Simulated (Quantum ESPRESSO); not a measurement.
# Tuning a hybrid functional on GaP, part 2 of 3

How does the gap of GaP depend on the share of exact exchange in a hybrid functional?

Quantum ESPRESSO 7.5; DFT PBE, scalar-relativistic, plane waves, PseudoDojo norm-conserving pseudopotentials, table sr-pbe-0.4.1-standard (the session's first sound run).

So far, gap on the ground-state mesh (eV): step 2 (ground state) 1.64.

### Step 3. Hybrid run, α = 0.01

A share α of the semilocal exchange (in the screened form, of its short-range part) is replaced by exact exchange; cell, mesh and files are the same in all hybrid runs, which are listed by α.

This step: DFT HSE-type hybrid, scalar-relativistic, plane waves, PseudoDojo norm-conserving pseudopotentials, table sr-pbe-0.4.1-standard (Quantum ESPRESSO 7.5).

The input, scf.in:

```
&control
   calculation = 'scf'
   prefix = 'x'
   outdir = './tmp'
   pseudo_dir = './pseudo'
   tprnfor = .false.
   tstress = .false.
/
&system
   ibrav = 0
   nat = 2
   ntyp = 2
   ecutwfc = 80.0
   input_dft = 'hse'
   occupations = 'fixed'
   nbnd = 11
   nqx1 = 3
   nqx2 = 3
   nqx3 = 3
   ecutfock = 120
   exx_fraction = 0.01
/
&electrons
   conv_thr = 1.0d-08
   mixing_beta = 0.7
   electron_maxstep = 100
/
ATOMIC_SPECIES
 Ga     69.7230  Ga.upf
 P      30.9738  P.upf
CELL_PARAMETERS angstrom
     0.000000000    2.725250000    2.725250000
     2.725250000    0.000000000    2.725250000
     2.725250000    2.725250000    0.000000000
ATOMIC_POSITIONS crystal
 Ga     0.000000000   0.000000000   0.000000000
 P      0.750000000   0.750000000   0.750000000
K_POINTS automatic
 6 6 6 0 0 0
```

Started as:

```console
$ OMP_NUM_THREADS=1 mpirun -n 4 pw.x -nk 4 -in scf.in > scf.out
```

The log of the run:

```text
[banner, memory and clock lines left out]
Program PWSCF v.7.5

     IMPORTANT: XC functional enforced from input :
     Exchange-correlation= HSE
                           (   1   4  12   4   0   0   0)
     EXX-fraction              =        0.25
     Any further DFT definition will be discarded
     Please, verify this is what you really want

     EXX fraction changed:   0.01
     Message from routine setup :
     BEWARE: nonlinear core correction is not consistent with hybrid XC
     Message from routine setup:
     using ibrav=0 with symmetry is DISCOURAGED, use correct ibrav instead

     EXX: q-point mesh:     3    3    3
     EXX: setup a grid of 189 q-points centered on each k-point
     (set verbosity='high' to see the list)

     G-vector sticks info

     bravais-lattice index     =            0
     lattice parameter (alat)  =       7.2832  a.u.
     unit-cell volume          =     273.1780 (a.u.)^3
     number of atoms/cell      =            2
     number of atomic types    =            2
     number of electrons       =        18.00
     number of Kohn-Sham states=           11
     kinetic-energy cutoff     =      80.0000  Ry
     charge density cutoff     =     320.0000  Ry
     cutoff for Fock operator  =     120.0000  Ry
     scf convergence threshold =      1.0E-08
     mixing beta               =       0.7000
     number of iterations used =            8  plain     mixing
     Exchange-correlation= HSE
                           (   1   4  12   4   0   0   0)
     EXX-fraction              =        0.01

     celldm(1)=   7.283166  celldm(2)=   0.000000  celldm(3)=   0.000000
     celldm(4)=   0.000000  celldm(5)=   0.000000  celldm(6)=   0.000000

     crystal axes: (cart. coord. in units of alat)
               a(1) = (   0.000000   0.707107   0.707107 )
               a(2) = (   0.707107   0.000000   0.707107 )
               a(3) = (   0.707107   0.707107   0.000000 )

     reciprocal axes: (cart. coord. in units 2 pi/alat)
               b(1) = ( -0.707107  0.707107  0.707107 )
               b(2) = (  0.707107 -0.707107  0.707107 )
               b(3) = (  0.707107  0.707107 -0.707107 )

     PseudoPot. # 1 for Ga read from file:
     ./pseudo/Ga.upf
     Pseudo is Norm-conserving + core correction, Zval = 13.0
     Using radial grid of 1902 points,  6 beta functions with:
                l(1) =   0
                l(2) =   0
                l(3) =   1
                l(4) =   1
                l(5) =   2
                l(6) =   2

     PseudoPot. # 2 for P  read from file:
     ./pseudo/P.upf
     Pseudo is Norm-conserving + core correction, Zval =  5.0
     Using radial grid of 1298 points,  6 beta functions with:
                l(1) =   0
                l(2) =   0
                l(3) =   1
                l(4) =   1
                l(5) =   2
                l(6) =   2

     atomic species   valence    mass     pseudopotential
     Ga               13.00    69.72300     Ga( 1.00)
     P                 5.00    30.97380     P ( 1.00)

     24 Sym. Ops. (no inversion) found

   Cartesian axes

     site n.     atom                  positions (alat units)
         1        Ga     tau(   1) = (   0.0000000   0.0000000   0.0000000  )
         2        P      tau(   2) = (   1.0606602   1.0606602   1.0606602  )

     number of k points=    16
                       cart. coord. in units 2pi/alat
        k(    1) = (   0.0000000   0.0000000   0.0000000), wk =   0.0092593
        k(    2) = (   0.1178511   0.1178511  -0.1178511), wk =   0.0740741
        k(    3) = (   0.2357023   0.2357023  -0.2357023), wk =   0.0740741
        k(    4) = (  -0.3535534  -0.3535534   0.3535534), wk =   0.0370370
        k(    5) = (   0.2357023   0.0000000  -0.0000000), wk =   0.0555556
        k(    6) = (   0.3535534   0.1178511  -0.1178511), wk =   0.2222222
        k(    7) = (  -0.2357023  -0.4714045   0.4714045), wk =   0.2222222
        k(    8) = (  -0.1178511  -0.3535534   0.3535534), wk =   0.2222222
        k(    9) = (   0.0000000  -0.2357023   0.2357023), wk =   0.1111111
        k(   10) = (   0.4714045   0.0000000  -0.0000000), wk =   0.0555556
        k(   11) = (  -0.1178511  -0.5892557   0.5892557), wk =   0.2222222
        k(   12) = (  -0.0000000  -0.4714045   0.4714045), wk =   0.1111111
        k(   13) = (  -0.7071068   0.0000000   0.0000000), wk =   0.0277778
        k(   14) = (  -0.2357023  -0.4714045   0.7071068), wk =   0.2222222
        k(   15) = (  -0.1178511  -0.3535534   0.5892557), wk =   0.2222222
        k(   16) = (  -0.7071068   0.2357023   0.0000000), wk =   0.1111111

     Dense  grid:    26469 G-vectors     FFT dimensions: (  45,  45,  45)

     EXX: ACE will be initialized later

     Initial potential from superposition of free atoms

     starting charge      17.9972, renormalised to      18.0000
     Starting wfcs are   13 randomized atomic wfcs

     per-process dynamical memory:    23.3 Mb

     Self-consistent Calculation

     iteration #  1     ecut=    80.00 Ry     beta= 0.70
     Davidson diagonalization with overlap
     ethr =  1.00E-02,  avg # of iterations =  3.8

     Threshold (ethr) on eigenvalues was too large:
     Diagonalizing with lowered threshold

     Davidson diagonalization with overlap
     ethr =  4.09E-04,  avg # of iterations =  1.9

     total energy              =    -166.83687688 Ry
     estimated scf accuracy    <       0.07424534 Ry

     iteration #  2     ecut=    80.00 Ry     beta= 0.70
     Davidson diagonalization with overlap
     ethr =  4.12E-04,  avg # of iterations =  2.3

     total energy              =    -166.85338391 Ry
     estimated scf accuracy    <       0.01492282 Ry

     iteration #  3     ecut=    80.00 Ry     beta= 0.70
     Davidson diagonalization with overlap
     ethr =  8.29E-05,  avg # of iterations =  2.4

     total energy              =    -166.85624756 Ry
     estimated scf accuracy    <       0.00045124 Ry

     iteration #  4     ecut=    80.00 Ry     beta= 0.70
     Davidson diagonalization with overlap
     ethr =  2.51E-06,  avg # of iterations =  4.8

     total energy              =    -166.85628144 Ry
     estimated scf accuracy    <       0.00004173 Ry

     iteration #  5     ecut=    80.00 Ry     beta= 0.70
     Davidson diagonalization with overlap
     ethr =  2.32E-07,  avg # of iterations =  2.1

     total energy              =    -166.85629146 Ry
     estimated scf accuracy    <       0.00000013 Ry

     iteration #  6     ecut=    80.00 Ry     beta= 0.70
     Davidson diagonalization with overlap
     ethr =  7.07E-10,  avg # of iterations =  5.6

     total energy              =    -166.85629175 Ry
[...]
-7.0450  -6.9036  -6.9036  -6.8802  -6.8385  -3.1106   2.5857   5.3958
     5.3958   9.3781  10.5331

          k =-0.1179-0.5893 0.5893 (  3302 PWs)   bands (ev):

    -7.0554  -6.9017  -6.8954  -6.8789  -6.8382  -2.2513   1.3681   4.3103
     5.2414   9.6767  11.1588

          k =-0.0000-0.4714 0.4714 (  3298 PWs)   bands (ev):

    -7.0447  -6.9136  -6.9022  -6.8652  -6.8477  -2.1491   1.2793   3.5759
     5.6733  10.1275  13.5770

          k =-0.7071 0.0000 0.0000 (  3306 PWs)   bands (ev):

    -7.0687  -6.8903  -6.8867  -6.8867  -6.8331  -1.9117   0.8645   4.9366
     4.9366   9.2720   9.4417

          k =-0.2357-0.4714 0.7071 (  3301 PWs)   bands (ev):

    -7.0379  -6.9175  -6.9066  -6.8686  -6.8438  -2.7976   2.0581   4.3841
     5.5751  11.2403  11.9353

          k =-0.1179-0.3536 0.5893 (  3308 PWs)   bands (ev):

    -7.0440  -6.9175  -6.9000  -6.8650  -6.8470  -2.1467   1.2242   3.9319
     5.1471  11.5267  12.1753

          k =-0.7071 0.2357 0.0000 (  3306 PWs)   bands (ev):

    -7.0549  -6.9061  -6.8925  -6.8744  -6.8416  -1.8434   1.0139   4.2445
     4.3577  11.0972  11.2661

     highest occupied, lowest unoccupied level (ev):     7.6192    9.2720

!    total energy              =    -166.85629179 Ry
     estimated scf accuracy    <          6.3E-09 Ry

     convergence has been achieved in   7 iterations

     Using ACE for calculation of exact exchange

     EXX grid:     5985 G-vectors     FFT dimensions: (  25,  25,  25)
     ACE projected onto    11 (nbndproj) and applied to    11 (nbnd) bands

     EXX: now go back to refine exchange calculation

     per-process dynamical memory:   542.7 Mb

     Self-consistent Calculation

     iteration #  1     ecut=    80.00 Ry     beta= 0.70
     Davidson diagonalization with overlap
     ethr =  6.88E-10,  avg # of iterations =  7.6

     total energy              =    -166.60057806 Ry
     estimated scf accuracy    <       0.00003566 Ry

     iteration #  2     ecut=    80.00 Ry     beta= 0.70
     Davidson diagonalization with overlap
     ethr =  1.98E-07,  avg # of iterations =  2.0

     total energy              =    -166.60058822 Ry
     estimated scf accuracy    <       0.00000259 Ry

     iteration #  3     ecut=    80.00 Ry     beta= 0.70
     Davidson diagonalization with overlap
     ethr =  1.44E-08,  avg # of iterations =  2.0

     total energy              =    -166.60058875 Ry
     estimated scf accuracy    <       0.00000005 Ry

     iteration #  4     ecut=    80.00 Ry     beta= 0.70
     Davidson diagonalization with overlap
     ethr =  2.78E-10,  avg # of iterations =  2.1

     End of self-consistent calculation

          k = 0.0000 0.0000 0.0000 (  3287 PWs)   bands (ev):

[...]
k = 0.1179 0.1179-0.1179 (  3317 PWs)   bands (ev):

[...]
k = 0.2357 0.2357-0.2357 (  3305 PWs)   bands (ev):

[...]
k =-0.3536-0.3536 0.3536 (  3316 PWs)   bands (ev):

[...]
k = 0.2357 0.0000-0.0000 (  3315 PWs)   bands (ev):

[...]
k = 0.3536 0.1179-0.1179 (  3312 PWs)   bands (ev):

[...]
k =-0.2357-0.4714 0.4714 (  3293 PWs)   bands (ev):

[...]
k =-0.1179-0.3536 0.3536 (  3300 PWs)   bands (ev):

[...]
k = 0.0000-0.2357 0.2357 (  3309 PWs)   bands (ev):

[...]
k = 0.4714 0.0000-0.0000 (  3302 PWs)   bands (ev):

[...]
k =-0.1179-0.5893 0.5893 (  3302 PWs)   bands (ev):

[...]
k =-0.0000-0.4714 0.4714 (  3298 PWs)   bands (ev):

[...]
k =-0.7071 0.0000 0.0000 (  3306 PWs)   bands (ev):

[...]
k =-0.2357-0.4714 0.7071 (  3301 PWs)   bands (ev):

[...]
k =-0.1179-0.3536 0.5893 (  3308 PWs)   bands (ev):

[...]
k =-0.7071 0.2357 0.0000 (  3306 PWs)   bands (ev):

[...]
highest occupied, lowest unoccupied level (ev):     7.6022    9.2820

!    total energy              =    -166.60058876 Ry
     estimated scf accuracy    <          1.4E-09 Ry

     convergence has been achieved in   4 iterations

     Using ACE for calculation of exact exchange
     ACE projected onto    11 (nbndproj) and applied to    11 (nbnd) bands

     total energy              =    -166.60058887 Ry
     Harris-Foulkes estimate   =    -166.60058887 Ry
     est. exchange err (dexx)  =       0.00000010 Ry
     - averaged Fock potential =       0.29150811 Ry
     + Fock energy (ACE)       =      -0.14573458 Ry

     EXX: now go back to refine exchange calculation

     per-process dynamical memory:   539.1 Mb

     Self-consistent Calculation

     iteration #  1     ecut=    80.00 Ry     beta= 0.70
     Davidson diagonalization with overlap
     ethr =  2.78E-10,  avg # of iterations =  1.2

     Threshold (ethr) on eigenvalues was too large:
     Diagonalizing with lowered threshold

     Davidson diagonalization with overlap
     ethr =  3.70E-12,  avg # of iterations =  3.9

     End of self-consistent calculation

          k = 0.0000 0.0000 0.0000 (  3287 PWs)   bands (ev):

[...]
k = 0.1179 0.1179-0.1179 (  3317 PWs)   bands (ev):

[...]
k = 0.2357 0.2357-0.2357 (  3305 PWs)   bands (ev):

[...]
k =-0.3536-0.3536 0.3536 (  3316 PWs)   bands (ev):

[...]
k = 0.2357 0.0000-0.0000 (  3315 PWs)   bands (ev):

[...]
k = 0.3536 0.1179-0.1179 (  3312 PWs)   bands (ev):

[...]
k =-0.2357-0.4714 0.4714 (  3293 PWs)   bands (ev):

[...]
k =-0.1179-0.3536 0.3536 (  3300 PWs)   bands (ev):

[...]
k = 0.0000-0.2357 0.2357 (  3309 PWs)   bands (ev):

    -7.0439  -6.9759  -6.9725  -6.8985  -6.8905  -4.0256   3.8092   5.5141
     7.0895  10.8588  12.4045

          k = 0.4714 0.0000-0.0000 (  3302 PWs)   bands (ev):

    -7.0881  -6.9444  -6.9444  -6.9204  -6.8782  -3.1731   2.5495   5.3678
     5.3678   9.3885  10.5488

          k =-0.1179-0.5893 0.5893 (  3302 PWs)   bands (ev):

    -7.0987  -6.9425  -6.9363  -6.9192  -6.8781  -2.3092   1.3237   4.2815
     5.2116   9.6883  11.1729

          k =-0.0000-0.4714 0.4714 (  3298 PWs)   bands (ev):

    -7.0880  -6.9545  -6.9430  -6.9053  -6.8875  -2.2068   1.2351   3.5442
     5.6465  10.1414  13.6011

          k =-0.7071 0.0000 0.0000 (  3306 PWs)   bands (ev):

    -7.1120  -6.9307  -6.9274  -6.9274  -6.8732  -1.9678   0.8170   4.9044
     4.9044   9.2821   9.4533

          k =-0.2357-0.4714 0.7071 (  3301 PWs)   bands (ev):

    -7.0811  -6.9585  -6.9475  -6.9089  -6.8837  -2.8581   2.0182   4.3560
     5.5528  11.2545  11.9522

          k =-0.1179-0.3536 0.5893 (  3308 PWs)   bands (ev):

    -7.0873  -6.9584  -6.9407  -6.9052  -6.8870  -2.2040   1.1792   3.9016
     5.1224  11.5432  12.1902

          k =-0.7071 0.2357 0.0000 (  3306 PWs)   bands (ev):

    -7.0982  -6.9469  -6.9332  -6.9148  -6.8815  -1.8988   0.9672   4.2150
     4.3285  11.1101  11.2807

     highest occupied, lowest unoccupied level (ev):     7.6023    9.2821

!    total energy              =    -166.60058887 Ry
     estimated scf accuracy    <          9.8E-10 Ry

     convergence has been achieved in   1 iterations

     Using ACE for calculation of exact exchange
     ACE projected onto    11 (nbndproj) and applied to    11 (nbnd) bands
     BEWARE: negative dexx:  -0.200E-09

!!   total energy              =    -166.60058887 Ry
     Harris-Foulkes estimate   =    -166.60058887 Ry
     est. exchange err (dexx)  =          2.0E-10 Ry
     - averaged Fock potential =       0.29146888 Ry
     + Fock energy (ACE)       =      -0.14573430 Ry

     EXX self-consistency reached

     XML data file, charge density, pseudopotentials, collected wavefunctions
```

Wall time 23 s (4 MPI ranks of Arm Neoverse V1, shared host); peak memory 0.56 GiB; 90 s of CPU time.

Numbers from this step:

```
free energy                 : -2266.7165 eV
energy per atom             : -1133.3582 eV
gap on the mesh of this run : 1.680 eV
```

At α = 0.01 the gap is 1.680 eV.

### Step 4. Hybrid run, α = 0.05

Against step 3, at the same geometry, the exact exchange changes.

scf.in: that of step 3 with these lines changed.

```diff
@@ -20,3 +20,3 @@
    ecutfock = 120
-   exx_fraction = 0.01
+   exx_fraction = 0.05
 /
```

The log of the run:

```text
[banner, memory and clock lines left out]
Program PWSCF v.7.5

     IMPORTANT: XC functional enforced from input :
     Exchange-correlation= HSE
                           (   1   4  12   4   0   0   0)
     EXX-fraction              =        0.25
     Any further DFT definition will be discarded
     Please, verify this is what you really want

     EXX fraction changed:   0.05
     Message from routine setup :
     BEWARE: nonlinear core correction is not consistent with hybrid XC
[...]
convergence has been achieved in   1 iterations

     Using ACE for calculation of exact exchange
     ACE projected onto    11 (nbndproj) and applied to    11 (nbnd) bands
     BEWARE: negative dexx:  -0.781E-09

!!   total energy              =    -165.57833490 Ry
     Harris-Foulkes estimate   =    -165.57833490 Ry
     est. exchange err (dexx)  =          7.8E-10 Ry
     - averaged Fock potential =       1.45576152 Ry
     + Fock energy (ACE)       =      -0.72787881 Ry

     EXX self-consistency reached

     XML data file, charge density, pseudopotentials, collected wavefunctions
```

It took 29 s on 4 MPI ranks; peak memory 0.56 GiB; 1.9 min of CPU time.

At α = 0.05 the gap is 1.790 eV, +110 meV from α = 0.01.

### Step 5. Hybrid run, α = 0.1

Against step 4, at the same geometry, the exact exchange changes.

scf.in: that of step 4 with these lines changed.

```diff
@@ -20,3 +20,3 @@
    ecutfock = 120
-   exx_fraction = 0.05
+   exx_fraction = 0.1
 /
```

The log of the run:

```text
[banner, memory and clock lines left out]
Program PWSCF v.7.5

     IMPORTANT: XC functional enforced from input :
     Exchange-correlation= HSE
                           (   1   4  12   4   0   0   0)
     EXX-fraction              =        0.25
     Any further DFT definition will be discarded
     Please, verify this is what you really want

     EXX fraction changed:   0.10
     Message from routine setup :
     BEWARE: nonlinear core correction is not consistent with hybrid XC
[...]
estimated scf accuracy    <          3.0E-09 Ry

     convergence has been achieved in   2 iterations

     Using ACE for calculation of exact exchange
     ACE projected onto    11 (nbndproj) and applied to    11 (nbnd) bands

!!   total energy              =    -164.30177563 Ry
     Harris-Foulkes estimate   =    -164.30177563 Ry
     est. exchange err (dexx)  =          4.6E-09 Ry
     - averaged Fock potential =       2.90755332 Ry
     + Fock energy (ACE)       =      -1.45377555 Ry

     EXX self-consistency reached

     XML data file, charge density, pseudopotentials, collected wavefunctions
```

The job ended after 29 s (4 MPI ranks; peak memory 0.56 GiB).

At α = 0.1 the gap is 1.930 eV, +140 meV from α = 0.05.

### Step 6. Hybrid run, α = 0.15

Against step 5, at the same geometry, the exact exchange changes.

scf.in: that of step 5 with these lines changed.

```diff
@@ -20,3 +20,3 @@
    ecutfock = 120
-   exx_fraction = 0.1
+   exx_fraction = 0.15
 /
```

The log of the run:

```text
[banner, memory and clock lines left out]
Program PWSCF v.7.5

     IMPORTANT: XC functional enforced from input :
     Exchange-correlation= HSE
                           (   1   4  12   4   0   0   0)
     EXX-fraction              =        0.25
     Any further DFT definition will be discarded
     Please, verify this is what you really want

     EXX fraction changed:   0.15
     Message from routine setup :
     BEWARE: nonlinear core correction is not consistent with hybrid XC
[...]
estimated scf accuracy    <          2.5E-09 Ry

     convergence has been achieved in   2 iterations

     Using ACE for calculation of exact exchange
     ACE projected onto    11 (nbndproj) and applied to    11 (nbnd) bands

!!   total energy              =    -163.02661983 Ry
     Harris-Foulkes estimate   =    -163.02661983 Ry
     est. exchange err (dexx)  =          1.1E-09 Ry
     - averaged Fock potential =       4.35535616 Ry
     + Fock energy (ACE)       =      -2.17767788 Ry

     EXX self-consistency reached

     XML data file, charge density, pseudopotentials, collected wavefunctions
```

Run time: 36 s. Hardware: 4 MPI ranks; peak memory 0.56 GiB; 2.4 min of CPU time.

At α = 0.15 the gap is 2.072 eV, +143 meV from α = 0.1.

### Step 7. Hybrid run, α = 0.2

Against step 6, at the same geometry, the exact exchange changes.

scf.in: that of step 6 with these lines changed.

```diff
@@ -20,3 +20,3 @@
    ecutfock = 120
-   exx_fraction = 0.15
+   exx_fraction = 0.2
 /
```

The log of the run:

```text
[banner, memory and clock lines left out]
Program PWSCF v.7.5

     IMPORTANT: XC functional enforced from input :
     Exchange-correlation= HSE
                           (   1   4  12   4   0   0   0)
     EXX-fraction              =        0.25
     Any further DFT definition will be discarded
     Please, verify this is what you really want

     EXX fraction changed:   0.20
     Message from routine setup :
     BEWARE: nonlinear core correction is not consistent with hybrid XC
[...]
estimated scf accuracy    <          2.8E-09 Ry

     convergence has been achieved in   1 iterations

     Using ACE for calculation of exact exchange
     ACE projected onto    11 (nbndproj) and applied to    11 (nbnd) bands

!!   total energy              =    -161.75287376 Ry
     Harris-Foulkes estimate   =    -161.75287376 Ry
     est. exchange err (dexx)  =          1.6E-09 Ry
     - averaged Fock potential =       5.79915692 Ry
     + Fock energy (ACE)       =      -2.89958051 Ry

     EXX self-consistency reached

     XML data file, charge density, pseudopotentials, collected wavefunctions
```

The job ended after 42 s (4 MPI ranks; peak memory 0.56 GiB; 2.8 min of CPU time).

At α = 0.2 the gap is 2.218 eV, +146 meV from α = 0.15.

(Part 2 of 3 ends here.)

[Launcher and loader lines and one remark on files are left out of these logs.]

[Logs are printed without paths, hosts, clocks, repeated set-up lines and the standing remarks that a program may print on its own settings, such as how far it seeks lower states.]

[Hosts, paths, dates, database ids (printed as entryN), source tags and the programs' standing remarks are cut or masked in the printed files.]
